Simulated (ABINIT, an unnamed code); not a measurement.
An input for ABINIT 10.8.3.22 (patched build) (KBr (Pm-3m)):

```
acell 3*1.0 Angstrom
rprim 
  4.043499000000 0.000000000000 0.000000000000
  0.000000000000 4.043499000000 0.000000000000
  0.000000000000 0.000000000000 4.043499000000
ntypat 2
znucl 19 35
natom 2
typat 1 2
xred 
  0.000000000000 0.000000000000 0.000000000000
  0.500000000000 0.500000000000 0.500000000000
pp_dirpath "pseudos"
pseudos "K.upf, Br.upf"
ecut 32
ngkpt 4 4 4
nshiftk 1
shiftk 0 0 0
kptopt 1
chksymbreak 0
istwfk *1
occopt 1
irdwfk 1
optdriver 4
nband 51
gwcalctyp 0
ecutsigx 32
symsigma 1
nkptgw 2
kptgw 
  0.5000000000 0.5000000000 0.0000000000
  0.0000000000 0.0000000000 0.0000000000
bdgw 
  6 10
  6 11
ecuteps 4.2
irdscr 1
ppmodel 1
indata_prefix "in"
outdata_prefix "out"
tmpdata_prefix "tmp"
```

```sh
abinit run.abi > log
```

**Question.** Estimate wall time and host memory on 1 MPI rank of Arm Neoverse V1, shared host.

It took 16 s; on shared hardware allow 7.9 s to 31 s. Peak host memory was 0.28 GiB.

[Paths, hosts, dates, memory and timing lines, banners, echoed tables and standing remarks are left out of the program output.]

[Logs are printed without paths, hosts, clocks, repeated set-up lines and the standing remarks that a program may print on its own settings, such as how far it seeks lower states.]

[Runs of the session that timed out or met a known fault of the program may be left out.]

[Hosts, paths, dates, database ids (printed as entryN), source tags and the programs' standing remarks are cut or masked in the printed files.]

[G0W0 gaps are taken among the corrected bands and points alone; a level outside them can change the order at an edge.]

[Where the unnamed code stands beside ABINIT at settings called matched, ABINIT's density can come from a denser mesh and the files from another edition; pairs whose starting gaps differed by over 0.03 eV were left out, so agreement reads better than it is.]
